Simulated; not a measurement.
# CrPbO4 (Crocoite): the gap up the ladder of methods

Aim: the gap of CrPbO4 (Crocoite) at several levels of theory on one structure, with the time that each takes.

Main program and level: unnamed code; density functionals, hybrids and G0W0, plane waves, PAW.

**What was measured.**

- Gap 2.3 eV: direct optical gap from absorption edge; optical absorption; bulk crystal (20 micrometre platelet cleaved from natural crystal, 0.06 % Fe) (“Tuning the band gap of PbCrO4 through high-pressure: Evidence of wide-to-narrow semiconductor transitions”, 2014, arxiv:1402.2139).

Report form: the programs' logs are mostly left out.

In doubt: the elements are of a kind flagged for part-filled d or f shells, though by formal charges that shell is empty here, so the flag may not apply; masses and optical values from hybrid runs of this build are listed as unsure (step 7), which bears on the screening that GW takes from such a start.

## (1) The structure

The structure is monoclinic, space group P2_1/c (No. 14). The conventional cell has a = 6.790 Å, b = 7.430 Å, c = 8.718 Å, α = 90.00°, β = 127.10°, γ = 90.00°. Cr has 4 O at 1.63 to 1.66 Å nearest. Nearest to Pb lie 6 O at 2.46 to 2.73 Å. O has 1 Cr at 1.66 Å and 2 Pb at 2.46 to 2.54 Å nearest. O has 1 Cr at 1.64 Å and 1 Pb at 2.47 Å nearest. Nearest to O lie 1 Cr at 1.64 Å and 1 Pb at 2.53 Å. O has 1 Cr at 1.63 Å and 2 Pb at 2.56 to 2.73 Å nearest. Farther neighbours and most contacts between anions are not listed.

Geometry: measured cell, ions relaxed with LDA. The runs that relaxed it are not among those shown. Spin-orbit coupling is left out unless a step names it. The default PAW set here is soft_2. Its files were made with PBE.

## (2) LDA on the 4×4×4 mesh

Levels along a band path and on the mesh show where this functional puts the band edges.

This step: DFT, LDA, plane waves, PAW.

Contents of input.yaml:

```yaml
crystal:
  lattice:
    - [6.79, 0.0, 0.0]
    - [0.0, 7.43, 0.0]
    - [-5.2586571924, 0.0, 6.9533725059]
  atoms:
    - { symbol: Cr, position: [0.6827455781, 0.1648256637, 0.7987421291] }
    - { symbol: Cr, position: [0.3172544219, 0.6648256637, 0.7012578709] }
    - { symbol: Cr, position: [0.3172544219, 0.8351743363, 0.2012578709] }
    - { symbol: Cr, position: [0.6827455781, 0.3351743363, 0.2987421291] }
    - { symbol: Pb, position: [0.1871410961, 0.1341125341, 0.7842370291] }
    - { symbol: Pb, position: [0.8128589039, 0.6341125341, 0.7157629709] }
    - { symbol: Pb, position: [0.8128589039, 0.8658874659, 0.2157629709] }
    - { symbol: Pb, position: [0.1871410961, 0.3658874659, 0.2842370291] }
    - { symbol: O, position: [0.6494316439, 0.0945511798, 0.9623487129] }
    - { symbol: O, position: [0.3505683561, 0.5945511798, 0.5376512871] }
    - { symbol: O, position: [0.3505683561, 0.9054488202, 0.0376512871] }
    - { symbol: O, position: [0.6494316439, 0.4054488202, 0.4623487129] }
    - { symbol: O, position: [0.8549356126, 0.3467126587, 0.8754310506] }
    - { symbol: O, position: [0.1450643874, 0.8467126587, 0.6245689494] }
    - { symbol: O, position: [0.1450643874, 0.6532873413, 0.1245689494] }
    - { symbol: O, position: [0.8549356126, 0.1532873413, 0.3754310506] }
    - { symbol: O, position: [0.1828208078, 0.5129152685, 0.7454805302] }
    - { symbol: O, position: [0.8171791922, 1.0129152685, 0.7545194698] }
    - { symbol: O, position: [0.8171791922, 0.4870847315, 0.2545194698] }
    - { symbol: O, position: [0.1828208078, -0.0129152685, 0.2454805302] }
    - { symbol: O, position: [0.4038137271, 0.2105375638, 0.6106746281] }
    - { symbol: O, position: [0.5961862729, 0.7105375638, 0.8893253719] }
    - { symbol: O, position: [0.5961862729, 0.7894624362, 0.3893253719] }
    - { symbol: O, position: [0.4038137271, 0.2894624362, 0.1106746281] }
kpoints:
  mp_grid: { grid: [4, 4, 4] }
  band_path:
    path:
      - [0.0, 0.0, 0.0]
      - [0.0, 0.5, 0.0]
      - [0.0, 0.5, 0.5]
      - [0.0, 0.0, 0.5]
      - [0.0, 0.0, 0.0]
      - [-0.5, 0.0, 0.5]
      - [-0.5, 0.5, 0.5]
      - [0.0, 0.5, 0.0]
      - [-0.5, 0.5, 0.0]
      - [-0.5, 0.0, 0.0]
      - [0.0, 0.0, 0.0]
    npoints: 10
hamiltonian:
  xc: lda
scf:
  occupations: { method: fermi_dirac, width: 0.02 }
  n_extra_bands: 12
output:
  eigenvalues: true
```

Run with:

```console
$ dft run input.yaml --threads 16 --pin off --max-ram 82944MiB --backend cuda --events-out ev --progress --plain --runs-dir out --devices 1 --max-vram 78GiB
```

Elapsed: 6.3 s, on 1 × NVIDIA GB200 (shared by 2 runs) with 16 threads of Arm Neoverse V2, shared host; peak memory 1.2 GiB; 25 s of CPU time.

Numbers from this step:

```
filled bands         : 104
gap                  : 1.750 eV
valence top at       : k = (-0.500, 0.000, 0.250)
conduction bottom at : Y_2
least direct gap     : 1.834 eV
```

Over mesh and path the gap is 1.750 eV, from k = (-0.500, 0.000, 0.250) to k = (-0.500, 0.000, 0.000). The least direct gap found is 1.834 eV, at k = (-0.500, 0.000, 0.250).

## (3) LDA+SOC on the 4×4×4 mesh

This run has two-component orbitals with spin-orbit coupling.

This step: DFT, LDA with spin-orbit coupling, plane waves, PAW.

Changes to input.yaml since step 2:

```diff
@@ -38,10 +38,8 @@
       - [0.0, 0.0, 0.5]
-      - [0.0, 0.0, 0.0]
       - [-0.5, 0.0, 0.5]
       - [-0.5, 0.5, 0.5]
-      - [0.0, 0.5, 0.0]
       - [-0.5, 0.5, 0.0]
       - [-0.5, 0.0, 0.0]
-      - [0.0, 0.0, 0.0]
-    npoints: 10
+      - [-0.5, 0.0, 0.25]
+    npoints: 1
 hamiltonian:
@@ -49,4 +47,7 @@
 scf:
-  occupations: { method: fermi_dirac, width: 0.02 }
-  n_extra_bands: 12
+  occupations: { method: fixed }
+  n_extra_bands: 24
+magnetization:
+  noncollinear: true
+  spin_orbit: true
 output:
```

Elapsed: 4.7 s, on 1 × NVIDIA GB200 (shared by 2 runs) with 16 threads; peak memory 2 GiB; 36 s of CPU time.

This step gave:

```
gap                  : 1.677 eV
valence top at       : k = (-0.500, 0.000, 0.250)
conduction bottom at : Y_2
least direct gap     : 1.760 eV
```

Over mesh and listed points the gap is 1.677 eV, from k = (-0.500, 0.000, 0.250) to k = (-0.500, 0.000, 0.000). The least direct gap found is 1.760 eV, at k = (-0.500, 0.000, 0.250). LDA+SOC against LDA: 1.677 − 1.750 = −0.073 eV, with the same mesh, set of files (read in its fully relativistic form for the spin-orbit run) and cutoff, and both edges at the same k points. The spin-orbit run sees mesh and listed points alone, so its gap is an upper bound: the coupling can move an edge off these points, and the change over the zone, its sign included where it is small, is not known.

## (4) HSE06 on the 4×2×2 mesh

HSE06 mixes in a quarter of exact exchange at short range.

This step: DFT, HSE06, plane waves, PAW.

Changes to input.yaml since step 3:

```diff
@@ -31,3 +31,3 @@
 kpoints:
-  mp_grid: { grid: [4, 4, 4] }
+  mp_grid: { grid: [4, 2, 2] }
   band_path:
@@ -45,9 +45,6 @@
 hamiltonian:
-  xc: lda
+  xc: hse06
 scf:
   occupations: { method: fixed }
-  n_extra_bands: 24
-magnetization:
-  noncollinear: true
-  spin_orbit: true
+  n_extra_bands: 12
 output:
```

It took 28 s on 1 × NVIDIA GB200 (shared by 2 runs) with 16 threads; peak memory 2.8 GiB; 4.1 min of CPU time.

This step gave:

| Item | Value |
| --- | --- |
| gap | 2.758 eV |
| valence top at | k = (-0.500, 0.000, 0.250) |
| conduction bottom at | Y_2 |
| least direct gap | 2.845 eV |
| exact-exchange fraction | 0.25 |

Over mesh and listed points the gap is 2.758 eV, from k = (-0.500, 0.000, 0.250) to k = (-0.500, 0.000, 0.000). The least direct gap found is 2.845 eV, at k = (-0.500, 0.000, 0.000). On the 4×2×2 mesh alone the same run gives 2.824 eV, so that mesh misses an edge of HSE06: 2.824 − 2.758 = +0.066 eV. HSE06 against LDA: 2.758 − 1.750 = +1.008 eV. The runs also differ in mesh (4×4×4 and 4×2×2), so how much of this comes from the functional alone is not known.

## (5) HSE06+SOC on the 4×2×2 mesh

This step: DFT, HSE06 with spin-orbit coupling, plane waves, PAW.

Changes to input.yaml since step 4:

```diff
@@ -48,3 +48,6 @@
   occupations: { method: fixed }
-  n_extra_bands: 12
+  n_extra_bands: 24
+magnetization:
+  noncollinear: true
+  spin_orbit: true
 output:
```

Wall time 1.8 min (1 × NVIDIA GB200 (shared by 2 runs) with 16 threads); peak memory 6.8 GiB.

This step gave:

- gap: 2.676 eV
- valence top at: k = (-0.500, 0.000, 0.250)
- conduction bottom at: Y_2
- least direct gap: 2.760 eV
- exact-exchange fraction: 0.25

Over mesh and listed points the gap is 2.676 eV, from k = (-0.500, 0.000, 0.250) to k = (-0.500, 0.000, 0.000). The least direct gap found is 2.760 eV, at k = (-0.500, 0.000, 0.000). On the 4×2×2 mesh alone the same run gives 2.745 eV, so that mesh misses an edge of HSE06+SOC: 2.745 − 2.676 = +0.069 eV. HSE06+SOC against HSE06: 2.676 − 2.758 = −0.082 eV, with the same mesh, set of files (read in its fully relativistic form for the spin-orbit run) and cutoff, and both edges at the same k points. The spin-orbit run sees mesh and listed points alone, so its gap is an upper bound: the coupling can move an edge off these points, and the change over the zone, its sign included where it is small, is not known.

## (6) G0W0@LDA, 4×2×2 mesh, 2961 empty bands, screening to 240 eV, hard PAW files

G0W0 replaces the xc potential by a self-energy built once from the orbitals of the start. Levels are corrected in the window of bands that the input names, at points of the mesh.

This step: G0W0 on LDA, plane waves, PAW.

Changes to input.yaml since step 5:

```diff
@@ -32,23 +32,12 @@
   mp_grid: { grid: [4, 2, 2] }
-  band_path:
-    path:
-      - [0.0, 0.0, 0.0]
-      - [0.0, 0.5, 0.0]
-      - [0.0, 0.5, 0.5]
-      - [0.0, 0.0, 0.5]
-      - [-0.5, 0.0, 0.5]
-      - [-0.5, 0.5, 0.5]
-      - [-0.5, 0.5, 0.0]
-      - [-0.5, 0.0, 0.0]
-      - [-0.5, 0.0, 0.25]
-    npoints: 1
 hamiltonian:
-  xc: hse06
+  xc: lda
+  pseudopotentials: { kind: paw, source: dft }
 scf:
   occupations: { method: fixed }
-  n_extra_bands: 24
-magnetization:
-  noncollinear: true
-  spin_orbit: true
-output:
-  eigenvalues: true
+gw:
+  n_empty_bands: 2961
+  ecut_chi: 240.0
+  qp_bands: [v4, c4]
+  qp_kpoints: band_edges
+  screening: { model: contour_deformation }
```

It took 6.6 min on 1 × NVIDIA GB200 (shared by 2 runs) with 16 threads; peak memory 30 GiB.

Numbers from this step:

* bands summed: 3081
* RPA ε∞ on this mesh (eigenvalues): 4.571, 4.903, 5.968
* plane waves in the screening matrix: 2963
* G0W0 gap over the corrected points: 3.459 eV
* k of the valence top: -0.5, 0, -0.5
* k of the conduction bottom: -0.5, 0, 0
* starting gap on the mesh: 1.806 eV
* Z at the valence top: 0.7299
* Z at the conduction bottom: 0.7142
* least direct G0W0 gap over the corrected points: 3.526 eV

Over 10 of 12 irreducible mesh points the G0W0 gap is 3.459 eV, from k = (-0.500, 0.000, -0.500) to k = (-0.500, 0.000, 0.000). The LDA gap of this run on the mesh is 1.806 eV. The two states that bound the G0W0 gap lie that far apart at the start, so the correction of the gap is 3.459 − 1.806 = +1.653 eV.

## (7) G0W0@HSE06, 4×2×2 mesh, 1463 empty bands, screening to 150 eV, hard PAW files

This step: G0W0 on HSE06, plane waves, PAW.

Changes to input.yaml since step 6:

```diff
@@ -33,3 +33,3 @@
 hamiltonian:
-  xc: lda
+  xc: hse06
   pseudopotentials: { kind: paw, source: dft }
@@ -38,4 +38,4 @@
 gw:
-  n_empty_bands: 2961
-  ecut_chi: 240.0
+  n_empty_bands: 1463
+  ecut_chi: 150.0
   qp_bands: [v4, c4]
```

The job ended after 9.9 min (1 × NVIDIA GB200 (shared by 2 runs) with 16 threads; peak memory 16 GiB; 32 min of CPU time).

Numbers from this step:

```yaml
bands_summed: 1583
rpa_eps_infinity_on_this_mesh_eigenvalues: 3.624, 3.837, 4.445
plane_waves_in_the_screening_matrix: 1459
g0w0_gap_over_the_corrected_points: 3.690 eV
k_of_the_valence_top: -0.5, 0, -0.5
k_of_the_conduction_bottom: -0.5, 0, 0
starting_gap_on_the_mesh: 2.831 eV
z_at_the_valence_top: 0.7798
z_at_the_conduction_bottom: 0.7588
least_direct_g0w0_gap_over_the_corrected_points: 3.748 eV
```

Over 11 of 12 irreducible mesh points the G0W0 gap is 3.690 eV, from k = (-0.500, 0.000, -0.500) to k = (-0.500, 0.000, 0.000). The HSE06 gap of this run on the mesh is 2.831 eV. The two states that bound the G0W0 gap lie that far apart at the start, so the correction of the gap is 3.690 − 2.831 = +0.859 eV. G0W0@HSE06 against G0W0@LDA with 1583 bands (a further run, in the table below): 3.690 − 3.450 = +0.240 eV, with the same mesh, files and cutoffs, and both edges at the same k points.

(Part 1 of 2 ends here.)

[Paths, hosts, dates, memory and timing lines, banners, echoed tables and standing remarks are left out of the program output.]

[Logs are printed without paths, hosts, clocks, repeated set-up lines and the standing remarks that a program may print on its own settings, such as how far it seeks lower states.]

[Runs of the session that timed out or met a known fault of the program may be left out.]

[Cells called generated may have been cut or substituted from an entry of the Crystallography Open Database or the Materials Project.]

[Hosts, paths, dates, database ids (printed as entryN), source tags and the programs' standing remarks are cut or masked in the printed files.]

[Where an RPA ε∞ is given, it is that of the G0W0 mesh and is not shown converged in it. Names of k-points follow the symmetry that the program found, which can be lower than the space group named. Band edges on a path are those of the sampled points; other points can move an edge, and change direct to indirect where valleys lie close.]

[Hybrid gaps are those of their k-mesh and are not shown converged in it.]
